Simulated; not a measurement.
**Magnetic state of CrSbO4 from several starts**

Does CrSbO4 prefer parallel or opposed moments?

Calculated with an electronic-structure code; LDA with U = 3.5 eV on Cr d; plane-wave spin-polarised DFT, collinear, default PAW files, self-consistent single point.

### Step 1. Starting point

The structure is tetragonal, space group I-4m2 (No. 119). The conventional cell has a = 3.967 Å, b = 3.967 Å, c = 9.682 Å, α = 90.00°, β = 90.00°, γ = 90.00°. Nearest to Cr lie 6 O at 2.02 to 2.03 Å. Nearest to Sb lie 6 O at 1.98 to 2.02 Å. O has 1 Cr at 2.02 Å and 2 Sb at 2.02 Å nearest. Nearest to O lie 1 Sb at 1.98 Å and 2 Cr at 2.03 Å. Farther neighbours and most contacts between anions are not listed.

### Step 2. Run 1 (ferro +)

The first start has every moment pointing the same way.

Contents of input.yaml:

```yaml
crystal:
  lattice:
    - [-1.9835584961, 1.9835584961, 4.8412400884]
    - [1.9835584961, -1.9835584961, 4.8412400884]
    - [1.9835584961, 1.9835584961, -4.8412400884]
  atoms:
    - { symbol: Cr, position: [0.25, 0.75, 0.5], spin: 3.0 }
    - { symbol: Sb, position: [0.5, 0.5, 0.0] }
    - { symbol: O, position: [0.0417605, 0.5417605, 0.5] }
    - { symbol: O, position: [0.7046895, 0.7046895, 0.0] }
    - { symbol: O, position: [0.4582395, 0.9582395, 0.5] }
    - { symbol: O, position: [0.2953105, 0.2953105, 0.0] }
magnetization:
  spin_polarized: true
kpoints:
  mp_grid: { grid: [8, 8, 8] }
hamiltonian:
  xc: lda
  hubbard:
    sites: [{ species: Cr, l: d, u_eff: 3.5 }]
    projectors: ortho-atomic
scf:
  occupations: { method: fermi_dirac, width: 0.1 }
checkpoint:
  write: ground.run
  compress: false
  write_wavefunctions: false
  write_every: 100000
```

Started as:

```sh
dft run input.yaml --threads 4 --pin off --max-ram 8192MiB --backend cpu --events-out ev --progress --plain --runs-dir out
```

Numbers of over 12 decimals in the logs are rounded to 6 here.

What it wrote:

```text
Engine: dft, aarch64-unknown-linux-gnu
Pseudopotentials: kind: paw
Pseudopotential: Cr, paw, valence charge 14, recommended cutoff 420 eV (normal), Cr.paw
Pseudopotential: Sb, paw, valence charge 15, recommended cutoff 420 eV (normal), Sb.paw
Pseudopotential: O, paw, valence charge 6, recommended cutoff 420 eV (normal), O.paw
Functional definition: SPW92
  exchange = slater_x
  correlation = pw_c
Crystal: 6 atoms, lattice volume = 76.192 Å³
Basis set: ecut = 420 eV, 1493 PW (Γ)
Bands: 34, of which v1, the nominal top of the filled ones, is band 27 counted from 1 (26 counted from 0)
Symmetry: 8 space group operations
Space group: I-4m2 (ITA 119), of the structure as read, at distance tolerance 4.2e-5 Å
Magnetic group: BNS 119.315 (UNI 975), of the structure as read, at distance tolerance 4.2e-5 Å
k-points: 59 of 512 (time reversal used)
Non-local potential: Cr, projectors of the file, l = 0: 3, l = 1: 2, l = 2: 3, l = 3: 1
Non-local potential: Sb, projectors of the file, l = 0: 2, l = 1: 2, l = 2: 2, l = 3: 2
Non-local potential: O, projectors of the file, l = 0: 2, l = 1: 2, l = 2: 1
PAW form: soft (Blöchl's): semilocal exchange-correlation on the pseudo side does not see the compensation charge
PAW frozen core: Cr, regenerated for the run's functional, and the local potential with it (the file was generated under x = pbe(κ = 0.804, μ = 0.219515), c = pbe(β = 0.066725))
PAW frozen core: Sb, regenerated for the run's functional, and the local potential with it (the file was generated under x = pbe(κ = 0.804, μ = 0.219515), c = pbe(β = 0.066725))
PAW frozen core: O, regenerated for the run's functional, and the local potential with it (the file was generated under x = pbe(κ = 0.804, μ = 0.219515), c = pbe(β = 0.066725))
PAW one-centre angular grid: Cr, 590 points (default); XC on 64 Gauss nodes
PAW one-centre angular grid: Sb, 590 points (default); XC on 64 Gauss nodes
PAW one-centre angular grid: O, 110 points (default); XC on 64 Gauss nodes
Initial density: superposition of atomic densities (chi_scale 0.1, normalization cell, long waves kept (reshape's long-wave potential 0.04 eV rms))
Starting moments: Σ|m| = 3 μB on 1 of 6 sites
Initial wavefunctions: pseudopotential atomic-orbital guess
Functional: x = slater, c = lda
SCF iter   1: F=—  HF=-11876.441268 eV  |F-HF|=—  |Δ(HF+E_count)|=         —  Δρ=4.02e-2 (↑4.02e-2 ↓3.58e-2)  dr2=3.25e0  dr2_m=2.45e-1  M=3.000 μB ∫|m|=3.559 μB  β_m=1.00  ethr=3.10e-3  ⟨swp⟩=5.5  Hψ=16476  notcnv=0
preconditioner: auto → Kerker (q_TF=auto, 2.568 Å⁻¹)  [metal: Δε(μ)=0.071 eV  Ē_g=16.896 eV  σ=0.100 eV  W_gap=0.17  n_scr=22 (ndim 8)  ℏωp=28.5 eV  f_vac=0.065  D(μ)=0.77/eV (n_scr^D=2)]
spin=Collinear: Kerker preconditioning applied to the charge; magnetization (m = ρ↑ − ρ↓) channel mixes plain (no charge-response kernel on spin).
SCF iter   2: F=—  HF=-11876.546018 eV  |F-HF|=—  |Δ(HF+E_count)|=   1.05e-1  Δρ=2.53e-2 (↑2.53e-2 ↓2.34e-2)  dr2=1.62e0  dr2_m=1.01e-2  M=3.000 μB ∫|m|=3.547 μB  β_m=0.30  ethr=3.10e-3  ⟨swp⟩=2.0  Hψ=5643  notcnv=0  defer=167
SCF iter   3: F=—  HF=-11876.493481 eV  |F-HF|=—  |Δ(HF+E_count)|=   5.25e-2  Δρ=1.31e-2 (↑1.31e-2 ↓1.02e-2)  dr2=2.66e-1  dr2_m=1.53e-2  M=3.000 μB ∫|m|=3.482 μB  β_m=0.30  ethr=3.07e-3  ⟨swp⟩=2.0  Hψ=6034  notcnv=0  defer=167
SCF iter   4: F=—  HF=-11876.611780 eV  |F-HF|=—  |Δ(HF+E_count)|=   1.18e-1  Δρ=9.52e-3 (↑9.52e-3 ↓5.96e-3)  dr2=1.06e-1  dr2_m=1.39e-2  M=3.000 μB ∫|m|=3.433 μB  β_m=0.30  ethr=5.02e-4  ⟨swp⟩=2.0  Hψ=5523  notcnv=0  defer=159
SCF iter   5: F=—  HF=-11876.685657 eV  |F-HF|=—  |Δ(HF+E_count)|=   7.39e-2  Δρ=4.40e-3 (↑4.40e-3 ↓3.88e-3)  dr2=2.22e-2  dr2_m=6.59e-3  M=3.000 μB ∫|m|=3.406 μB  β_m=0.30  ethr=2.01e-4  ⟨swp⟩=2.0  Hψ=7588  notcnv=0  defer=159
SCF iter   6: F=—  HF=-11876.737641 eV  |F-HF|=—  |Δ(HF+E_count)|=   5.20e-2  Δρ=3.82e-3 (↑3.82e-3 ↓2.85e-3)  dr2=6.70e-3  dr2_m=6.51e-3  M=3.000 μB ∫|m|=3.375 μB  β_m=0.30  ethr=4.19e-5  ⟨swp⟩=2.1  Hψ=5783  notcnv=0  defer=159
SCF iter   7: F=—  HF=-11876.768070 eV  |F-HF|=—  |Δ(HF+E_count)|=   3.04e-2  Δρ=2.76e-3 (↑2.76e-3 ↓2.54e-3)  dr2=1.71e-3  dr2_m=4.52e-3  M=3.000 μB ∫|m|=3.355 μB  β_m=0.30  ethr=1.26e-5  ⟨swp⟩=2.2  Hψ=6722  notcnv=0  defer=159
SCF iter   8: F=—  HF=-11876.785572 eV  |F-HF|=—  |Δ(HF+E_count)|=   1.75e-2  Δρ=2.31e-3 (↑2.31e-3 ↓2.25e-3)  dr2=7.95e-4  dr2_m=3.46e-3  M=3.000 μB ∫|m|=3.336 μB  β_m=0.30  ethr=3.23e-6  ⟨swp⟩=2.1  Hψ=6087  notcnv=0  defer=159
SCF iter   9: F=—  HF=-11876.795528 eV  |F-HF|=—  |Δ(HF+E_count)|=   9.96e-3  Δρ=1.91e-3 (↑1.91e-3 ↓1.90e-3)  dr2=9.64e-5  dr2_m=2.51e-3  M=3.000 μB ∫|m|=3.322 μB  β_m=0.30  ethr=1.50e-6  ⟨swp⟩=2.0  Hψ=6769  notcnv=0  defer=159
SCF iter  10: F=—  HF=-11876.801447 eV  |F-HF|=—  |Δ(HF+E_count)|=   5.92e-3  Δρ=2.05e-3 (↑2.05e-3 ↓1.42e-3)  dr2=4.53e-4  dr2_m=2.08e-3  M=3.000 μB ∫|m|=3.308 μB  β_m=0.30  ethr=1.82e-7  ⟨swp⟩=2.2  Hψ=6993  notcnv=0  defer=159
Mixer restart at iter 10: flushing history
spin-set hold released at iteration 10 (site moments contracting): the magnetisation degrees of freedom join the quasi-Newton model from the next iteration; the mixer history was flushed
SCF iter  11: F=—  HF=-11876.805028 eV  |F-HF|=—  |Δ(HF+E_count)|=   3.58e-3  Δρ=1.86e-3 (↑1.86e-3 ↓1.15e-3)  dr2=5.98e-4  dr2_m=1.57e-3  M=3.000 μB ∫|m|=3.297 μB  β_m=0.56  ethr=1.82e-7  ⟨swp⟩=2.0  Hψ=5974  notcnv=0  defer=159
SCF iter  12: F=—  HF=-11876.810043 eV  |F-HF|=—  |Δ(HF+E_count)|=   5.01e-3  Δρ=6.35e-4 (↑2.82e-4 ↓6.35e-4)  dr2=1.96e-4  dr2_m=9.21e-5  M=3.000 μB ∫|m|=3.262 μB  β_m=0.62  ethr=1.82e-7  ⟨swp⟩=3.0  Hψ=7940  notcnv=0  defer=159
SCF iter  13: F=—  HF=-11876.810071 eV  |F-HF|=—  |Δ(HF+E_count)|=   2.87e-5  Δρ=3.21e-4 (↑3.21e-4 ↓1.61e-4)  dr2=6.22e-5  dr2_m=3.74e-5  M=3.000 μB ∫|m|=3.256 μB  β_m=0.72  ethr=1.82e-7  ⟨swp⟩=2.0  Hψ=7038  notcnv=0  defer=159
SCF iter  14: F=—  HF=-11876.810086 eV  |F-HF|=—  |Δ(HF+E_count)|=   1.48e-5  Δρ=1.19e-4 (↑7.11e-5 ↓1.19e-4)  dr2=9.28e-6  dr2_m=5.11e-6  M=3.000 μB ∫|m|=3.254 μB  β_m=0.81  ethr=1.17e-7  ⟨swp⟩=1.8  Hψ=4667  notcnv=0  defer=159
SCF iter  15: F=—  HF=-11876.810089 eV  |F-HF|=—  |Δ(HF+E_count)|=   2.34e-6  Δρ=3.79e-5 (↑3.79e-5 ↓2.83e-5)  dr2=2.45e-6  dr2_m=1.85e-7  M=3.000 μB ∫|m|=3.253 μB  β_m=0.73  ethr=1.75e-8  ⟨swp⟩=2.0  Hψ=5484  notcnv=0  defer=159
SCF iter  16: F=—  HF=-11876.810088 eV  |F-HF|=—  |Δ(HF+E_count)|=   2.61e-7  Δρ=1.05e-5 (↑1.05e-5 ↓9.21e-6)  dr2=4.87e-7  dr2_m=4.21e-9  M=3.000 μB ∫|m|=3.253 μB  β_m=0.87  ethr=4.62e-9  ⟨swp⟩=2.1  Hψ=5605  notcnv=0  defer=159
SCF iter  17: F=—  HF=-11876.810088 eV  |F-HF|=—  |Δ(HF+E_count)|=   4.43e-8  Δρ=6.52e-6 (↑6.52e-6 ↓5.94e-6)  dr2=2.04e-7  dr2_m=2.90e-10  M=3.000 μB ∫|m|=3.253 μB  β_m=0.92  ethr=9.20e-10  ⟨swp⟩=2.2  Hψ=5399  notcnv=0  defer=159
SCF iter  18: F=-11876.810088 eV  HF=-11876.810088 eV  |F-HF|=9.69e-9  |Δ(HF+E_count)|=   1.19e-8  Δρ=3.60e-6 (↑3.60e-6 ↓2.26e-6)  dr2=2.46e-8  dr2_m=1.37e-9  M=3.000 μB ∫|m|=3.253 μB  ethr=1.89e-10  ⟨swp⟩=2.0  Hψ=7613  notcnv=0
SCF 1 converged in 18 iterations: F = -11876.810088 eV  dr2 = 2.46e-8
  greatest PAW one-centre occupation: 1.000 electrons in one spin orbital (limit 2), on the Cr atom at site 0 (counted from 0), in its partial waves of l = 0
SCF converged after 18 iterations
Magnetization: 3.0000 μB (28.0000 up, 25.0000 down)
Absolute magnetization: 3.2616 μB (∫|ρ↑−ρ↓|, with the PAW one-centre terms)
Spin contamination: 0.0394 ħ² per cell (⟨S²⟩ above its minimum at these occupations)
Per-site moments (μB) at R_I (Å): [(2.494216, 0.831713), (0.00668671, 0.817535), (-0.00962027, 0.831713), (-0.021358, 0.817535), (-0.00962027, 0.831713), (-0.021358, 0.817535)]
Free energy (F): -11876.810088 eV
Harris-Foulkes:  -11876.810088 eV  (|F-HF|=9.69e-9)
Internal energy: -11876.809530 eV  (E = F + TS)
E sigma→0 (E₀):  -11876.809809 eV
Entropy (-TS):   -0.000559 eV (-0.093 meV/atom)
Fermi energy:    8.292856 eV
--- Per-component energies (eV) ---
  E_band       = -520.746690
  E_kinetic    = 1241.813563
  E_local      = -5124.879950  (includes V_loc(G=0)·N_el)
  E_nonlocal   = 658.201015
  E_hartree    = 2122.154674
  E_xc         = -561.705870
  E_vxc        = -642.268213  (∫ρ·V_xc dr)
  E_hubbard    = 1.861565  (on-site DFT+U / exact-exchange correction)
  E_vhub       = -3.759376  (the Hubbard potential's part of the band-sum identity)
  E_paw        = -6163.805126  (= ΣΔE_a)
  E_vpaw       = -894.170765  (= ΣTr[D̂ρ^β])
  E_aug_tail   = 0.010088  (compensation charges beyond the density's cutoff)
  E_ewald      = -4051.771122
  E_core_change = 1.311634  (= ΣΔE_core)
  E_smearing   = -0.000559  (= −TS)
  E_closure    = 0.000000  (closes the sum)
  Σ components = -11876.810088   (vs F -11876.810088, Δ=0.00e0)
Occupation matrices written to <dir>
```

Elapsed: 18 s, on 4 threads of Arm Neoverse V1, shared host; peak memory 0.56 GiB; 65 s of CPU time.

In the SCF lines HF is the Harris–Foulkes energy and dr2 the Hartree energy of the density residual, in eV; the loop may stop once dr2 is under the threshold and the program's other checks hold. Hψ counts applications of the Hamiltonian.

Site moment by atom:

```csv
atom,site moment (μB)
Cr1,2.49
Sb2,0.01
O3,-0.01
O4,-0.02
O5,-0.01
O6,-0.02
```

The run ends ferromagnetic, with moments up to 2.49 μB.

### Step 3. Order 2, typed as antiferro q=(0,0,1/2) +−

Wavevectors q are in fractions of the reciprocal vectors of the first cell as typed.

Now an order with opposed moments, at the same cutoff and smearing.

To compare like with like, the orbital state of the lowest run so far is carried over.

This order needs a doubled cell of 12 atoms.

Contents of input.yaml:

```yaml
crystal:
  lattice:
    - [-1.9835584961, 1.9835584961, 4.8412400884]
    - [1.9835584961, -1.9835584961, 4.8412400884]
    - [3.9671169922, 3.9671169922, -9.6824801768]
  atoms:
    - { symbol: Cr, position: [0.25, 0.75, 0.25], spin: 3.0 }
    - { symbol: Cr, position: [0.25, 0.75, 0.75], spin: -3.0 }
    - { symbol: Sb, position: [0.5, 0.5, 0.0] }
    - { symbol: Sb, position: [0.5, 0.5, 0.5] }
    - { symbol: O, position: [0.0417605, 0.5417605, 0.25] }
    - { symbol: O, position: [0.0417605, 0.5417605, 0.75] }
    - { symbol: O, position: [0.7046895, 0.7046895, 0.0] }
    - { symbol: O, position: [0.7046895, 0.7046895, 0.5] }
    - { symbol: O, position: [0.4582395, 0.9582395, 0.25] }
    - { symbol: O, position: [0.4582395, 0.9582395, 0.75] }
    - { symbol: O, position: [0.2953105, 0.2953105, 0.0] }
    - { symbol: O, position: [0.2953105, 0.2953105, 0.5] }
magnetization:
  spin_polarized: true
kpoints:
  mp_grid: { grid: [8, 8, 4] }
hamiltonian:
  xc: lda
  hubbard:
    occupation_matrices:
      a0_more:
        matrix:
          - [0.333, 0.0, 0.0, 0.0, 0.0]
          - [0.0, 0.978, 0.0, 0.0, 0.0]
          - [0.0, 0.0, 0.978, 0.0, 0.0]
          - [0.0, 0.0, 0.0, 0.3317, 0.0]
          - [0.0, 0.0, 0.0, 0.0, 0.9841]
      a0_less:
        matrix:
          - [0.2171, 0.0, 0.0, 0.0, 0.0]
          - [0.0, 0.0781, 0.0, 0.0, 0.0]
          - [0.0, 0.0, 0.0781, 0.0, 0.0]
          - [0.0, 0.0, 0.0, 0.203, 0.0]
          - [0.0, 0.0, 0.0, 0.0, 0.0945]
    sites:
      - { site: 0, l: d, u_eff: 3.5, starting_ns: [{ spin: up, occupation_matrix: a0_more }, { spin: down, occupation_matrix: a0_less }] }
      - { site: 1, l: d, u_eff: 3.5, starting_ns: [{ spin: up, occupation_matrix: a0_less }, { spin: down, occupation_matrix: a0_more }] }
    projectors: ortho-atomic
scf:
  occupations: { method: fermi_dirac, width: 0.1 }
  lower_state_search: "off"
checkpoint:
  write: ground.run
  compress: false
  write_wavefunctions: false
  write_every: 100000
output:
  write_density: true
  write_potential: true
  elf: true
  volumetric_format: npy
```

What it wrote:

```text
[...]
Crystal: 12 atoms, lattice volume = 152.383 Å³
Basis set: ecut = 420 eV, 2971 PW (Γ)
Bands: 68, of which v1, the nominal top of the filled ones, is band 53 counted from 1 (52 counted from 0)
Symmetry: 4 space group operations
[...]
k-points: 55 of 256 (time reversal used)
[...]
Starting moments: Σ|m| = 6 μB on 2 of 12 sites
Starting magnetic order: antiferromagnet; a translation exchanges its spin sublattices: spin-degenerate at every k-point
[...]
the translation (0, 0, 0.5) carries every atom to within crystal.symmetry.tolerance of an atom of its element with the starting moment reversed, but both spin channels are solved: the dense FFT box has an odd point count along it
SCF iter   1: F=—  HF=-23754.265980 eV  |F-HF|=—  |Δ(HF+E_count)|=         —  Δρ=3.98e-2 (↑3.98e-2 ↓3.98e-2)  dr2=5.95e0  dr2_m=5.66e-1  M=0.000 μB ∫|m|=6.351 μB  β_m=1.00  ethr=3.10e-3  ⟨swp⟩=5.6  Hψ=29036  notcnv=0  defer=76
[...]
spin=Collinear: Resta preconditioning applied to the charge; magnetization (m = ρ↑ − ρ↓) channel mixes plain (no charge-response kernel on spin).
SCF iter   2: F=—  HF=-23753.891574 eV  |F-HF|=—  |Δ(HF+E_count)|=   3.74e-1  Δρ=2.33e-2 (↑2.33e-2 ↓2.33e-2)  dr2=2.30e0  dr2_m=6.58e-3  M=0.000 μB ∫|m|=6.387 μB  β_m=1.00  ethr=3.10e-3  ⟨swp⟩=2.0  Hψ=9696  notcnv=0  defer=638
[...]
SCF iter  14: F=-23753.582651 eV  HF=-23753.582651 eV  |F-HF|=3.69e-8  |Δ(HF+E_count)|=   6.12e-9  Δρ=3.11e-6 (↑3.11e-6 ↓3.11e-6)  dr2=5.24e-8  dr2_m=2.56e-9  M=-0.000 μB ∫|m|=6.290 μB  ethr=9.43e-11  ⟨swp⟩=9.6  Hψ=21722  notcnv=0
SCF 1 converged in 14 iterations: F = -23753.582651 eV  dr2 = 5.24e-8
[...]
SCF converged after 14 iterations
Magnetization: -0.0000 μB (53.0000 up, 53.0000 down)
Absolute magnetization: 6.3045 μB (∫|ρ↑−ρ↓|, with the PAW one-centre terms)
[...]
Per-site moments (μB) at R_I (Å): [(2.453008, 0.831713), (-2.453008, 0.831713), (2.2983001162464193e-10, 0.817535), (2.298300093862515e-10, 0.817535), (-0.00956391, 0.831713), (0.00956392, 0.831713), (1.7928663404424586e-9, 0.817535), (1.7928661919818822e-9, 0.817535), (-0.00956391, 0.831713), (0.00956392, 0.831713), (1.792866399852026e-9, 0.817535), (1.7928662499468217e-9, 0.817535)]
Free energy (F): -23753.582651 eV
[...]
Internal energy: -23753.582423 eV  (E = F + TS)
E sigma→0 (E₀):  -23753.582537 eV
Entropy (-TS):   -0.000228 eV (-0.019 meV/atom)
Fermi energy:    8.306209 eV
[...]
--- Specified on-site occupations, and those of the state reported ---
  electrons in the specified blocks: 8.5512 specified, 8.5538 found
  site 0 (l=d) ↑: largest change of an orbital's occupation 0.0233; electrons 3.6048 specified, 3.5789 found; spectral distance 0.0249
  site 1 (l=d) ↓: largest change of an orbital's occupation 0.0233; electrons 3.6048 specified, 3.5789 found; spectral distance 0.0249
[...]
--- Band table (eV; the first three rows and the last of 110) ---
  k-point 0 ↑: bands = [... 49 lower, 6.6696, 6.7376, 6.9296, 7.1923, 8.8619, 10.0477, 10.4029, 11.4110, ... 11 higher]
  k-point 1 ↑: bands = [... 49 lower, 6.5663, 6.6796, 7.0028, 7.0248, 9.3876, 10.1404, 10.3172, 11.3198, ... 11 higher]
  k-point 2 ↑: bands = [... 49 lower, 6.5287, 6.5335, 6.7785, 7.1366, 9.9604, 10.2187, 10.4326, 10.8122, ... 11 higher]
  k-point 54 ↓: bands = [... 49 lower, 6.5225, 6.8745, 6.9538, 7.2190, 9.9935, 10.2572, 10.5382, 10.6797, ... 11 higher]
Occupation matrices written to <dir>
```

Run time: 52 s. Hardware: 4 threads; peak memory 1.2 GiB.

Site moment by atom:

```csv
atom,site moment (μB)
Cr1,2.45
Cr2,-2.45
Sb3,0.00
Sb4,0.00
O5,-0.01
O6,0.01
O7,0.00
O8,0.00
O9,-0.01
O10,0.01
O11,0.00
O12,0.00
```

The run ends antiferromagnetic, with moments up to 2.45 μB, 3.13 meV an atom above the first run in free energy.

### Step 4. Start 3: antiferro q=(1/2,1/2,1/2) +−

The density is converged from the given moments; the state reached depends on that start.

The shells start from the occupation matrices of the lowest run so far, in the hope that the orders share one orbital state.

This order needs a doubled cell of 12 atoms.

This run holds the same structure in another cell (a 5.595 → 11.190 Å, b 5.595 → 9.682 Å, c 11.190 → 3.967 Å, α 138.5 → 90.0°, β 138.5 → 69.2°, γ 60.2 → 30.1°).

input.yaml, the sections that differ from step 3:

```yaml
crystal:
  lattice:
    - [-3.9671169922, 3.9671169922, 9.6824801768]
    - [0.0, 0.0, 9.6824801768]
    - [0.0, 3.9671169922, 0.0]
  atoms:
    - { symbol: Cr, position: [0.5, 0.75, 0.5], spin: 3.0 }
    - { symbol: Cr, position: [0.0, 0.75, 0.5], spin: -3.0 }
    - { symbol: Sb, position: [0.0, 0.5, 0.0] }
    - { symbol: Sb, position: [0.5, 0.5, 0.0] }
    - { symbol: O, position: [0.5, 0.5417605, 0.5] }
    - { symbol: O, position: [0.0, 0.5417605, 0.5] }
    - { symbol: O, position: [0.0, 0.7046895, 0.0] }
    - { symbol: O, position: [0.5, 0.7046895, 0.0] }
    - { symbol: O, position: [0.5, 0.9582395, 0.5] }
    - { symbol: O, position: [0.0, 0.9582395, 0.5] }
    - { symbol: O, position: [0.0, 0.2953105, 0.0] }
    - { symbol: O, position: [0.5, 0.2953105, 0.0] }
kpoints:
  mp_grid: { grid: [4, 8, 8] }
# magnetization, hamiltonian, scf, checkpoint: as in step 3
# output: removed
```

What it wrote:

```text
[...]
Free energy (F): -23753.620432 eV
[...]
Internal energy: -23753.619487 eV  (E = F + TS)
E sigma→0 (E₀):  -23753.619960 eV
Entropy (-TS):   -0.000945 eV (-0.079 meV/atom)
Fermi energy:    8.320984 eV
[...]
--- Specified on-site occupations, and those of the state reported ---
  electrons in the specified blocks: 8.5512 specified, 8.5509 found
[...]
Occupation matrices written to <dir>
[key lines of the parts left out:]
SCF converged after 14 iterations
Magnetization: -0.0000 μB (53.0000 up, 53.0000 down)
```

The job ended after 40 s (4 threads; peak memory 0.98 GiB; 2.6 min of CPU time).

Site moment by atom:

```csv
atom,site moment (μB)
Cr1,2.49
Cr2,-2.49
Sb3,0.00
Sb4,0.00
O5,-0.02
O6,0.02
O7,0.02
O8,-0.02
O9,-0.02
O10,0.02
O11,-0.02
O12,0.02
```

The run ends antiferromagnetic, with moments up to 2.49 μB.

(Continued in part 2 of 2.)

[Logs and program files are shortened in this print: banners, set-up blocks, solver, clock and traceback lines can be left out without a mark of their own.]

[Logs are printed without paths, hosts, clocks, repeated set-up lines and the standing remarks that a program may print on its own settings, such as how far it seeks lower states.]

[Hosts, paths, dates, database ids (printed as entryN), source tags and the programs' standing remarks are cut or masked in the printed files.]

[Where a cell is said to come from a database of computed structures, the database is the Materials Project.]
